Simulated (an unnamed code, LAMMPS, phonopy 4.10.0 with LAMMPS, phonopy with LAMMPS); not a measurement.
# WS2 (P-3m1): interatomic potentials against DFT phonons, part 2 of 3

Wanted: phonons and thermal properties of WS2 (P-3m1) from fitted potentials, beside DFT.

unnamed code; DFT LDA, scalar-relativistic, plane waves, PAW (first level; the others are named where they enter).

So far. Step 2 (A probe with smearing): A gap of 1.4 eV opens on this mesh, so the crystal is taken as an insulator; the start stands at -3.0 GPa. Step 4 (Tight relaxation): The pressure is down to 8.3e-4 GPa, small enough for phonons.

**5. Reference phonons by linear response**

Linear response needs no supercell and no finite shift, so it serves as the reference. The field response is left out, so that neither side holds an LO-TO term.

input.yaml reads:

```yaml
crystal:
  lattice:
    - [3.1261000556, 0.0, 0.0]
    - [-1.5630500278, 2.7072820629, 0.0]
    - [0.0, 0.0, 23.330216522]
  atoms:
    - { symbol: W, position: [0.3333333333, 0.6666666667, 0.6301305625] }
    - { symbol: W, position: [0.6666666667, 0.3333333333, 0.3698694375] }
    - { symbol: S, position: [0.3333333333, 0.6666666667, 0.3030043918] }
    - { symbol: S, position: [0.6666666667, 0.3333333333, 0.5631539355] }
    - { symbol: S, position: [0.3333333333, 0.6666666667, 0.4368460645] }
    - { symbol: S, position: [0.6666666667, 0.3333333333, 0.6969956082] }
kpoints:
  mp_grid: { grid: [12, 12, 1] }
hamiltonian:
  xc: lda
scf:
  occupations: { method: fixed }
output:
  eigenvalues: true
phonons:
  method: dfpt
  qmesh: [4, 4, 1]
  temperatures: { t_max: 1000, t_step: 50 }
  qpath:
    path:
      - [[0.0, 0.0, 0.0], [0.5, 0.0, 0.0], [0.33333333, 0.33333333, 0.0], [0.0, 0.0, 0.0], [0.0, 0.0, 0.5], [0.5, 0.0, 0.5], [0.33333333, 0.33333333, 0.5], [0.0, 0.0, 0.5]]
      - [[0.5, 0.0, 0.5], [0.5, 0.0, 0.0]]
      - [[0.33333333, 0.33333333, 0.5], [0.33333333, 0.33333333, 0.0]]
    npoints: 12
```

Run with:

```console
$ dft run input.yaml --threads 2 --pin off --max-ram 5120MiB --backend cpu --events-out ev --progress --plain --runs-dir out
```

Numbers of over 12 decimals in the logs are rounded to 6 here.

Log:

```text
[...]
Crystal: 6 atoms, lattice volume = 197.449 Å³
Basis set: ecut = 420 eV, 3845 PW (Γ), exchange–correlation on 48×48×320 points (8 copies of the dense FFT grid, shifted against one another)
Bands: 32, of which v1, the nominal top of the filled ones, is band 26 counted from 1 (25 counted from 0)
Symmetry: 12 space group operations
k-points: 19 of 144
[...]
SCF iter   1: F=—  HF=-23743.308177 eV  |F-HF|=—  |Δ(HF+E_count)|=         —  Δρ=7.83e-3  dr2=2.39e-1  ethr=1.77e-3  ⟨swp⟩=6.2  Hψ=2759  notcnv=0  defer=64
[...]
SCF iter  14: F=-23743.274662 eV  HF=-23743.274662 eV  |F-HF|=1.09e-11  |Δ(HF+E_count)|=  7.28e-12  Δρ=1.55e-8  dr2=8.99e-13  ethr=1.00e-12  ⟨swp⟩=16.1  Hψ=4179  notcnv=0
SCF 1 converged in 14 iterations: F = -23743.274662 eV  dr2 = 8.99e-13
[...]
NSCF: frozen V_eff on 19 k-points
[...]
DFPT response loops at q = (0, 0, 0) (fractional): preconditioner auto → none (the input reference at scf.mixing.eps_inf says where Resta's filter doesn't serve); β = 0.50; Broyden in place of MSR1
[...]
SCF converged after 14 iterations
Free energy (F): -23743.274662 eV
[...]
Internal energy: -23743.274662 eV  (E = F + TS)
E sigma→0 (E₀):  -23743.274662 eV
Fermi energy:    3.520609 eV
[...]
--- Band table (eV; the first three rows and the last of 19) ---
  k-point 0: bands = [... 22 lower, 1.5259, 1.5259, 2.7063, 3.5206, 6.0982, 6.0982, 6.1140, 6.1140, ... 2 higher]
  k-point 1: bands = [... 22 lower, 1.5819, 1.9157, 2.6963, 3.3602, 5.9863, 5.9937, 6.0064, 6.0693, ... 2 higher]
  k-point 2: bands = [... 22 lower, 1.5178, 1.9478, 2.5512, 2.8362, 5.3972, 5.7134, 5.8622, 5.9613, ... 2 higher]
  k-point 18: bands = [... 22 lower, 0.7200, 0.7200, 2.9928, 3.1228, 5.0570, 5.0570, 5.9619, 6.6833, ... 2 higher]
--- Phonons (Γ-DFPT): 6 representative perturbations + reference (Σ response iterations 23) ---
  ASR residual: 1.242e-5 → 0.000e0 eV/Å²; symmetrization residual: 2.255e-6 eV/Å²
  ASR residual per site (eV/Å²): 6.72e-6 6.72e-6 4.24e-6 1.24e-5 1.24e-5 4.24e-6
  Γ frequencies (cm⁻¹): 0.00 0.00 0.00 20.08 20.08 31.37 298.40 298.40 299.69 299.69 359.40 359.40 359.43 359.43 419.93 421.96 440.77 442.06
--- Phonons (arbitrary-q DFPT): 4 irreducible q on the 4×4×1 mesh ---
  q = [0.0000, 0.0000, 0.0000] (star 1, of the zone-centre solve; hermiticity 1.33e-7, symmetrization 1.16e-13): -0.00 0.00 0.00 20.08 20.08 31.37 298.40 298.40 299.69 299.69 359.40 359.40 359.43 359.43 419.93 421.96 440.77 442.06
  q = [0.0000, 0.2500, 0.0000] (star 6, 9 solved perturbations on 78 of 144 k-point pairs; hermiticity 2.05e-7, symmetrization 1.13e-10): 78.45 79.98 97.99 99.90 144.48 145.68 312.87 314.12 337.18 338.61 352.92 353.17 359.47 360.12 400.05 401.33 413.78 415.76
[...]
q = [0.2500, 0.2500, 0.0000] (star 6, 6 solved perturbations in 666 linear systems a pass and spin channel, the states on 144 of 144 k-point pairs; hermiticity 3.22e-7, symmetrization 2.02e-11): 135.50 137.58 149.14 150.43 170.83 171.58 337.61 339.12 350.88 353.83 355.35 356.30 361.88 362.12 367.05 367.77 403.34 404.57
  sum rule: each row above includes the acoustic sum rule's correction from the zone centre's row sums; it moved no ω² by more than (0.32 cm⁻¹)²
  mesh force constants: q→R imaginary residual 1.79e-18; ASR residual 1.242e-5 → 0.000e0 eV/Å²; symmetrization residual 3.553e-14 eV/Å²
  interpolated dispersion: 111 rows × 18 modes
  density of states and harmonic sums: on the 24×24×1 q-mesh, interpolated from the force constants of a 4×4×1 supercell (no non-analytic term)
  largest difference from the sums on the solved wave vectors: F 4.47e-2 eV, S 6.04e-5 and C_V 1.57e-5 eV/K
  zero-point energy: 0.317796 eV/cell   skipped modes (ω ≤ 0): 3   left out of the sums: 2.89e-4 of the cell's modes: C_V's classical limit lies that fraction below 3 k_B per atom; for a crystal, a wire or a layer, F and S can be off by more, and a phonons.interpolated_qmesh denser along its periods is the remedy for the sampling
```

Elapsed: 9.7 min, on 2 threads of Arm Neoverse V2, shared host; peak memory 2 GiB; 19 min of CPU time.

Numbers from this step:

```yaml
gap_on_the_k_mesh: 1.329 eV
sum_rule_residual_before_enforcement: 1.24e-5 eV/Å²
lowest_frequency_on_the_path: 0 cm⁻¹
share_of_modes_beyond_3i_cm_minus1_on_the_dense_interpolated_mesh: 0
mean_frequency: 284.8 cm⁻¹
debye_temperature_second_moment: 571 K
logarithmic_mean_frequency: 250.2 cm⁻¹
highest_optical_zone_centre_mode_no_lo_to_term: 442.1 cm⁻¹
lowest_optical_zone_centre_mode: 20.08 cm⁻¹
lowest_mode_on_the_q_mesh_acoustic_ones_at_the_zone_centre_apart: 20.08 cm⁻¹
zero_point_energy_per_atom: 52.97 meV
heat_capacity_at_300_k: 21.01 J/(mol atoms K)
vibrational_entropy_at_300_k: 22.51 J/(mol atoms K)
```

Frequencies (cm⁻¹) at each irreducible wavevector; negative means imaginary. Frequencies by wavevector:

```tsv
q (fractions)	star	mode 1	mode 2	mode 3	mode 4	mode 16	mode 17	mode 18
0 0 0	1	0	0	0	20.08	422	440.8	442.1
0 0.25 0	6	78.45	79.98	97.99	99.9	401.3	413.8	415.8
0 -0.5 0	3	131.2	132.5	142.2	145.2	374.5	410.4	410.5
0.25 0.25 0	6	135.5	137.6	149.1	150.4	367.8	403.3	404.6
```

No LO-TO term; unit eigenvectors of the mass-weighted matrix. Modes at Γ, with each element's share of the kinetic energy:

```tsv
mode	frequency (cm⁻¹)	W %	S %
1	0.0	74	26
2	0.0	74	26
3	0.0	74	26
4	20.1	74	26
5	20.1	74	26
6	31.4	75	25
7	298.4	0	100
8	298.4	0	100
9	299.7	0	100
10	299.7	0	100
11	359.4	26	74
12	359.4	26	74
13	359.4	26	74
14	359.4	26	74
15	419.9	0	100
16	422.0	0	100
17	440.8	26	74
18	442.1	25	75
```

Displacements in mode 5 (20.1 cm⁻¹), the largest set to 1:
```
W1  -0.05  0.99  0.00
W2   0.05 -0.99  0.00
S3   0.05 -1.00  0.00
S4  -0.05  0.98  0.00
S5   0.05 -0.98  0.00
S6  -0.05  1.00  0.00
```

Displacements in mode 7 (298.4 cm⁻¹), the largest set to 1:
```
W1   0.00 -0.01  0.00
W2   0.00 -0.01  0.00
S3   0.00 -0.97  0.00
S4   0.00  1.00  0.00
S5   0.00  1.00  0.00
S6   0.00 -0.97  0.00
```

The lowest mode on the 4×4×1 mesh, acoustic ones at Γ apart, lies at 20 cm⁻¹.

**6. The level's own cell, LAMMPS modified Stillinger-Weber (dichalcogenides)**

A level has its own equilibrium cell, which is sought here. A fitted potential has no electrons, so forces cost next to nothing and the supercell can be larger; its curvature is only as good as its fit.

This step: modified Stillinger-Weber (dichalcogenides) interatomic potential (LAMMPS 22 Jul 2025).

relax.py reads:

```python
import os
import numpy as np
from ase.io import read, write
from ase.calculators.lammpslib import LAMMPSlib
from ase.constraints import FixSymmetry
from ase.optimize import BFGS
from ase.filters import FrechetCellFilter

def calculator(label):
    return LAMMPSlib(lmpcmds=['pair_style sw/mod maxdelcs 0.25 0.35', 'pair_coeff * * tmd.sw.mod W S'],
                     atom_types={'W': 1, 'S': 2}, lammps_header=['units metal', 'atom_style atomic', 'atom_modify map array sort 0 0'], log_file=label + '.lammps', keep_alive=True)

atoms = read('POSCAR')
atoms.set_constraint(FixSymmetry(atoms, symprec=1e-3))
atoms.calc = calculator('relax')
opt = BFGS(FrechetCellFilter(atoms), trajectory='relax.traj')
if not opt.run(fmax=0.002, steps=80):
    raise RuntimeError('relaxation not converged')
print('cell', atoms.cell.cellpar().round(4), 'volume per atom', round(atoms.get_volume() / len(atoms), 4))
```

POSCAR reads:

```
W  S 
 1.0000000000000000
     3.1261000555584504    0.0000000000000000   -0.0000000000000000
    -1.5630500277792252    2.7072820628855632    0.0000000000000000
    -0.0000000000000000    0.0000000000000000   23.3302165220171993
 W   S  
   2   4
Direct
  0.3333333333333333  0.6666666666666666  0.6301305625087652
  0.6666666666666665  0.3333333333333333  0.3698694374912349
  0.3333333333333333  0.6666666666666666  0.3030043917732243
  0.6666666666666665  0.3333333333333333  0.5631539354908391
  0.3333333333333333  0.6666666666666666  0.4368460645091609
  0.6666666666666665  0.3333333333333333  0.6969956082267756
```

Run with:

```console
$ python relax.py
```

Log:

```text
[clock times left out]
Step          Energy          fmax
BFGS:    0      -11.416977        0.103082
BFGS:    1      -11.417379        0.043692
BFGS:    2      -11.417526        0.015027
BFGS:    3      -11.417536        0.013693
BFGS:    4      -11.417549        0.010605
BFGS:    5      -11.417563        0.011648
BFGS:    6      -11.417574        0.008049
BFGS:    7      -11.417577        0.002570
BFGS:    8      -11.417577        0.000247
cell [  3.1282   3.1282  23.3397  90.      90.     120.    ] volume per atom 32.9663
```

No atom moved by 0.005 Å in the relaxation.

Numbers from this step:

| Item | Value |
| --- | --- |
| volume per atom | 32.97 Å³ |

Its volume is 0.2 % above that of the first level.

**7. Displaced cells, LAMMPS modified Stillinger-Weber (dichalcogenides) (own cell)**

Moving one atom of a 4×4×1 supercell by 0.02 Å and reading all forces gives a row of force constants; symmetry keeps the number of cells small.

forces.py reads:

```python
import os
import numpy as np
from ase.io import read, write
from ase.calculators.lammpslib import LAMMPSlib
from glob import glob

def calculator(label):
    return LAMMPSlib(lmpcmds=['pair_style sw/mod maxdelcs 0.25 0.35', 'pair_coeff * * tmd.sw.mod W S'],
                     atom_types={'W': 1, 'S': 2}, lammps_header=['units metal', 'atom_style atomic', 'atom_modify map array sort 0 0'], log_file=label + '.lammps', keep_alive=True)

forces = []
for name in sorted(glob('POSCAR-*')):
    atoms = read(name, format='vasp')
    atoms.calc = calculator(name.replace('POSCAR', 'disp'))
    forces.append(atoms.get_forces())
    print(name, 'energy', round(atoms.get_potential_energy(), 6), 'eV  largest force', round(float(abs(forces[-1]).max()), 5), 'eV/A', flush=True)
np.save('forces.npy', np.array(forces))
```

POSCAR reads:

```
W  S 
 1.0000000000000000
     3.1282254201127251    0.0000000000000000    0.0000000000000000
    -1.5641127100563630    2.7091226825818682    0.0000000000000000
     0.0000000000000000    0.0000000000000000   23.3396503999999965
 W   S  
   2   4
Direct
  0.3333333333333333  0.6666666666666666  0.6300935000000000
  0.6666666666666665  0.3333333333333333  0.3699065000000000
  0.3333333333333333  0.6666666666666666  0.3028860000000000
  0.6666666666666665  0.3333333333333333  0.5630724999999999
  0.3333333333333333  0.6666666666666666  0.4369275000000000
  0.6666666666666665  0.3333333333333333  0.6971139999999999
```

displace.py reads:

```python
import phonopy
from phonopy.interface.calculator import read_crystal_structure, write_supercells_with_displacements

cell, info = read_crystal_structure('POSCAR', interface_mode='vasp')
ph = phonopy.Phonopy(cell, supercell_matrix=[4, 4, 1], primitive_matrix='P')
ph.generate_displacements(distance=0.02)
write_supercells_with_displacements('vasp', ph.supercell, ph.supercells_with_displacements)
ph.save('phonopy_disp.yaml')
print(len(ph.supercells_with_displacements), 'displaced supercells of', len(ph.supercell), 'atoms')
```

Run with:

```console
$ python displace.py
$ python forces.py
```

Log:

```text
POSCAR-001 energy -182.674404 eV  largest force 0.65046 eV/A
POSCAR-002 energy -182.674413 eV  largest force 0.64998 eV/A
POSCAR-003 energy -182.677495 eV  largest force 0.36801 eV/A
POSCAR-004 energy -182.677604 eV  largest force 0.35095 eV/A
POSCAR-005 energy -182.677499 eV  largest force 0.36776 eV/A
POSCAR-006 energy -182.6776 eV  largest force 0.35118 eV/A
```

The largest force components lie between 0.35 and 0.65 eV/Å.

**8. Force constants by phonopy, LAMMPS modified Stillinger-Weber (dichalcogenides) (own cell)**

Forces over shifts give the constants, symmetry fills in the rest, and the drift of the forces is removed so that the acoustic modes vanish at Γ. Only wavevectors that fit the supercell are exact.

phonons.py reads:

```python
import numpy as np
import phonopy

ph = phonopy.load('phonopy_disp.yaml', produce_fc=False, is_nac=False)
f = np.load('forces.npy')
ph.forces = f - f.mean(axis=1, keepdims=True)
ph.produce_force_constants()
ph.symmetrize_force_constants()
ph.run_mesh([4, 4, 1], is_gamma_center=True)
for q, w, x in zip(ph.mesh.qpoints, ph.mesh.weights, ph.mesh.frequencies):
    print('q', np.round(q, 4), 'weight', w, 'THz', np.round(x, 3))
ph.run_mesh([15, 15, 15], is_gamma_center=True)
ph.run_thermal_properties(temperatures=[100, 300], cutoff_frequency=0.05)
for t, F, S, C in zip(*ph.thermal_properties.thermal_properties):
    print(f'T {t:.0f} K  F {F:.3f} kJ/mol  S {S:.3f} J/K/mol  Cv {C:.3f} J/K/mol')
```

Run with:

```console
$ python phonons.py
```

Log:

```text
q [0. 0. 0.] weight 1 THz [-0.    -0.    -0.    -0.    -0.     0.     8.302  8.302  8.302  8.302
 10.496 10.496 10.496 10.496 13.839 13.839 14.58  14.58 ]
q [0.25 0.   0.  ] weight 6 THz [ 2.513  2.513  2.745  2.745  4.283  4.283  8.449  8.449  9.598  9.598
 10.289 10.289 10.35  10.35  13.501 13.501 13.576 13.576]
q [-0.5  0.   0. ] weight 3 THz [ 3.984  3.984  5.243  5.243  5.942  5.942  8.594  8.594 10.038 10.038
 10.194 10.194 10.608 10.608 12.186 12.186 13.04  13.04 ]
q [0.25 0.25 0.  ] weight 6 THz [ 4.683  4.683  4.728  4.728  5.465  5.465  9.108  9.108  9.732  9.732
 10.275 10.275 10.793 10.793 11.972 11.972 13.08  13.08 ]
T 100 K  F 29.645 kJ/mol  S 33.113 J/K/mol  Cv 52.435 J/K/mol
T 300 K  F 12.424 kJ/mol  S 134.385 J/K/mol  Cv 125.596 J/K/mol
```

Worked out from the results:

| Property | Result |
| --- | --- |
| mean frequency | 287 cm⁻¹ |
| Debye temperature (second moment) | 578 K |
| logarithmic mean frequency | 250.6 cm⁻¹ |
| highest optical zone-centre mode (no LO-TO term) | 486.3 cm⁻¹ |
| lowest optical zone-centre mode | -0.01 cm⁻¹ |
| lowest mode on the q mesh (acoustic ones at the zone centre apart) | -0.01 cm⁻¹ |
| zero-point energy per atom | 53.34 meV |
| heat capacity at 300 K | 20.97 J/(mol atoms K) |
| vibrational entropy at 300 K | 22.56 J/(mol atoms K) |

No LO-TO term; unit eigenvectors of the mass-weighted matrix. Modes at Γ, with each element's share of the kinetic energy:

```tsv
mode	frequency (cm⁻¹)	W %	S %
1	0.0	74	26
2	0.0	74	26
3	0.0	74	26
4	0.0	74	26
5	0.0	74	26
6	0.0	74	26
7	276.9	0	100
8	276.9	0	100
9	276.9	0	100
10	276.9	0	100
11	350.1	26	74
12	350.1	26	74
13	350.1	26	74
14	350.1	26	74
15	461.6	0	100
16	461.6	0	100
17	486.3	26	74
18	486.3	26	74
```

Displacements in mode 9 (276.9 cm⁻¹), the largest set to 1:
```
W1   0.00  0.00  0.00
W2   0.00  0.00  0.00
S3   0.02 -1.00  0.00
S4   0.02 -0.95  0.00
S5  -0.02  1.00  0.00
S6  -0.02  0.95  0.00
```

Displacements in mode 17 (486.3 cm⁻¹), the largest set to 1:
```
W1   0.00  0.00  0.35
W2   0.00  0.00 -0.35
S3   0.00  0.00  1.00
S4   0.00  0.00 -1.00
S5   0.00  0.00  1.00
S6   0.00  0.00 -1.00
```

Frequencies (cm⁻¹) at each irreducible wavevector; negative means imaginary. Frequencies by wavevector:

```tsv
q (fractions)	star	mode 1	mode 2	mode 3	mode 4	mode 16	mode 17	mode 18
0 0 0	1	-0.01	-0.01	0	0	461.6	486.3	486.3
0.25 0 0	6	83.81	83.81	91.56	91.56	450.3	452.9	452.9
-0.5 0 0	3	132.9	132.9	174.9	174.9	406.5	435	435
0.25 0.25 0	6	156.2	156.2	157.7	157.7	399.3	436.3	436.3
```

Phonopy, no LO-TO term. The phonon branches at the labelled points (cm⁻¹):

```tsv
point	branch 1	branch 2	branch 3	branch 4	branch 15	branch 16	branch 17	branch 18
Γ	0	0	0	0	462	462	486	486
halfway	84	84	92	92	450	450	453	453
M	133	133	175	175	406	406	435	435
halfway	154	154	171	171	395	395	433	433
K	172	172	175	175	379	379	430	430
halfway	101	101	113	113	440	440	450	450
Γ	0	0	0	0	462	462	486	486
halfway	0	0	0	0	462	462	486	486
A	0	0	0	0	462	462	486	486
halfway	84	84	92	92	450	450	453	453
L	133	133	175	175	406	406	435	435
halfway	154	154	171	171	395	395	433	433
H	172	172	175	175	379	379	430	430
halfway	101	101	113	113	440	440	450	450
A	0	0	0	0	462	462	486	486
jump to L	133	133	175	175	406	406	435	435
halfway	133	133	175	175	406	406	435	435
M	133	133	175	175	406	406	435	435
jump to H	172	172	175	175	379	379	430	430
halfway	172	172	175	175	379	379	430	430
K	172	172	175	175	379	379	430	430
```

The phonon density of states has structure finer than the step of the table below, so its rows give means over 10 cm⁻¹, whole bins alone (the curve runs from -10 to 511 cm⁻¹). Peaks (cm⁻¹: height): S 284.9: 0.0983, 340.6: 0.182, 435.6: 0.0941; W 137.4: 0.0457, 170.2: 0.0656, 189.8: 0.0578, 343.8: 0.0278.

Phonopy on the run's constants, 21x21x5 mesh, Gaussian sigma 3.7 cm-1. The phonon density of states by wavenumber; means over each step; values in 1/cm⁻¹/cell:

```tsv
wavenumber (cm⁻¹)	S	W
0	7.4e-4	0.00207
10	0.00135	0.00368
20	0.00186	0.00499
30	0.00269	0.00726
40	0.00263	0.00690
50	0.00346	0.00956
60	0.00392	0.0107
70	0.00384	0.0109
80	0.00553	0.0162
90	0.00455	0.0137
100	0.00656	0.0210
110	0.00627	0.0216
120	0.00792	0.0291
130	0.00908	0.0378
140	0.00936	0.0412
150	0.00830	0.0389
160	0.0100	0.0477
170	0.0121	0.0592
180	0.00414	0.0383
190	0.00292	0.0511
200	7.6e-4	0.0196
210	1.3e-5	4.9e-4
220	0	0
230	0	0
240	0	0
250	0	0
260	1.1e-5	0
270	0.00684	3.2e-6
280	0.0693	2.1e-4
290	0.0771	0.00120
300	0.0389	0.00212
310	0.0315	0.00276
320	0.0530	0.00492
330	0.0917	0.0121
340	0.164	0.0240
350	0.126	0.0196
360	0.0550	0.00419
370	0.0146	0.00104
380	0.00847	2.9e-4
390	0.0169	0.00129
400	0.0265	0.00336
410	0.0293	0.00463
420	0.0205	0.00360
430	0.0569	0.00424
440	0.0806	0.00478
450	0.0606	0.00410
460	0.0423	0.00338
470	0.0118	0.00298
480	0.00789	0.00264
490	0.00203	7.0e-4
500	2.0e-5	5.6e-6
```

Harmonic thermodynamic functions per atom, summed by phonopy over a mesh off the zone centre; melting is ignored. Thermodynamic functions:

```tsv
T (K)	F_vib (meV/atom)	S (J/mol-atom/K)	C_V (J/mol-atom/K)
0	53.34	0	0
50	52.99	1.791	3.107
100	51.12	5.644	8.776
200	40.54	14.73	17.37
300	21.06	22.56	20.97
400	-5.69	28.84	22.56
500	-38.33	33.97	23.37
600	-75.83	38.28	23.83
700	-117.5	41.97	24.12
800	-162.7	45.21	24.31
900	-211.1	48.08	24.44
1000	-262.2	50.66	24.53
```

The highest mode goes from 442 cm⁻¹ in the first level to 486 cm⁻¹, in a cell 0.2 % larger. More than three modes vanish at Γ: this model has no forces between some parts of the cell, so their spacing is that of the start.

**9. The two compared: unnamed-code LDA and LAMMPS modified Stillinger-Weber (dichalcogenides) (own cell)**

Modes are matched by rank at each shared wavevector, so modes of unlike symmetry can be paired where their order differs.

Numbers from this step:

* root-mean-square difference: 24.76 cm⁻¹
* largest difference: 50.28 cm⁻¹
* root-mean-square difference on the path: 23.6 cm⁻¹
* largest difference on the path: 50.2 cm⁻¹

The 12 of 69 modes that differ most. Frequencies side by side:

```tsv
q (reciprocal lattice)	mode	unnamed-code LDA (cm⁻¹)	LAMMPS modified Stillinger-Weber (dichalcogenides) (own cell) (cm⁻¹)
0 0 0	15	419.9	461.6
0 0 0	16	422	461.6
0 0 0	17	440.8	486.3
0 0 0	18	442.1	486.3
0 0.25 0	15	400.1	450.3
0 0.25 0	16	401.3	450.3
0 0.25 0	17	413.8	452.9
0 0.25 0	18	415.8	452.9
0 -0.5 0	7	323.6	286.7
0 -0.5 0	8	325.1	286.7
0.25 0.25 0	7	337.6	303.8
0.25 0.25 0	8	339.1	303.8
```

Lines: unnamed-code LDA. Phonon branches along the path, in cm⁻¹:

```tsv
point	branch 1	branch 2	branch 3	branch 4	branch 15	branch 16	branch 17	branch 18
Γ	0	0	0	20	420	422	441	442
halfway	78	80	98	100	400	401	414	416
M	131	132	142	145	374	374	410	410
halfway	144	146	147	147	370	371	404	404
K	147	147	150	150	364	365	399	399
halfway	92	94	120	121	390	391	411	413
Γ	0	0	0	20	420	422	441	442
halfway	0	0	0	20	420	422	441	442
A	0	0	0	20	420	422	441	442
halfway	78	80	98	100	400	401	414	416
L	131	132	142	145	374	374	410	410
halfway	144	146	147	147	370	371	404	404
H	147	147	150	150	364	365	399	399
halfway	92	94	120	121	390	391	411	413
A	0	0	0	20	420	422	441	442
L	131	132	142	145	374	374	410	410
halfway	131	132	142	145	374	374	410	410
M	131	132	142	145	374	374	410	410
H	147	147	150	150	364	365	399	399
halfway	147	147	150	150	364	365	399	399
K	147	147	150	150	364	365	399	399
```

The same for LAMMPS modified Stillinger-Weber (dichalcogenides) (own cell):

```tsv
point	branch 1	branch 2	branch 3	branch 4	branch 15	branch 16	branch 17	branch 18
Γ	0	0	0	0	462	462	486	486
M	133	133	175	175	406	406	435	435
K	172	172	175	175	379	379	430	430
Γ	0	0	0	0	462	462	486	486
A	0	0	0	0	462	462	486	486
L	133	133	175	175	406	406	435	435
H	172	172	175	175	379	379	430	430
A	0	0	0	0	462	462	486	486
L	133	133	175	175	406	406	435	435
M	133	133	175	175	406	406	435	435
H	172	172	175	175	379	379	430	430
K	172	172	175	175	379	379	430	430
```

Differences on the mesh leave out the acoustic modes at Γ and count each listed wavevector once.

The largest difference on the solved modes is 50.3 cm⁻¹, 11 % of the first level's highest frequency, between 400 and 450 cm⁻¹ as paired by rank.

(Part 2 of 3 ends here.)

[Host names and launcher messages were left out of these logs when they were recorded.]

[Logs are printed without paths, hosts, clocks, repeated set-up lines and the standing remarks that a program may print on its own settings, such as how far it seeks lower states.]

[Hosts, paths, dates, database ids (printed as entryN), source tags and the programs' standing remarks are cut or masked in the printed files.]
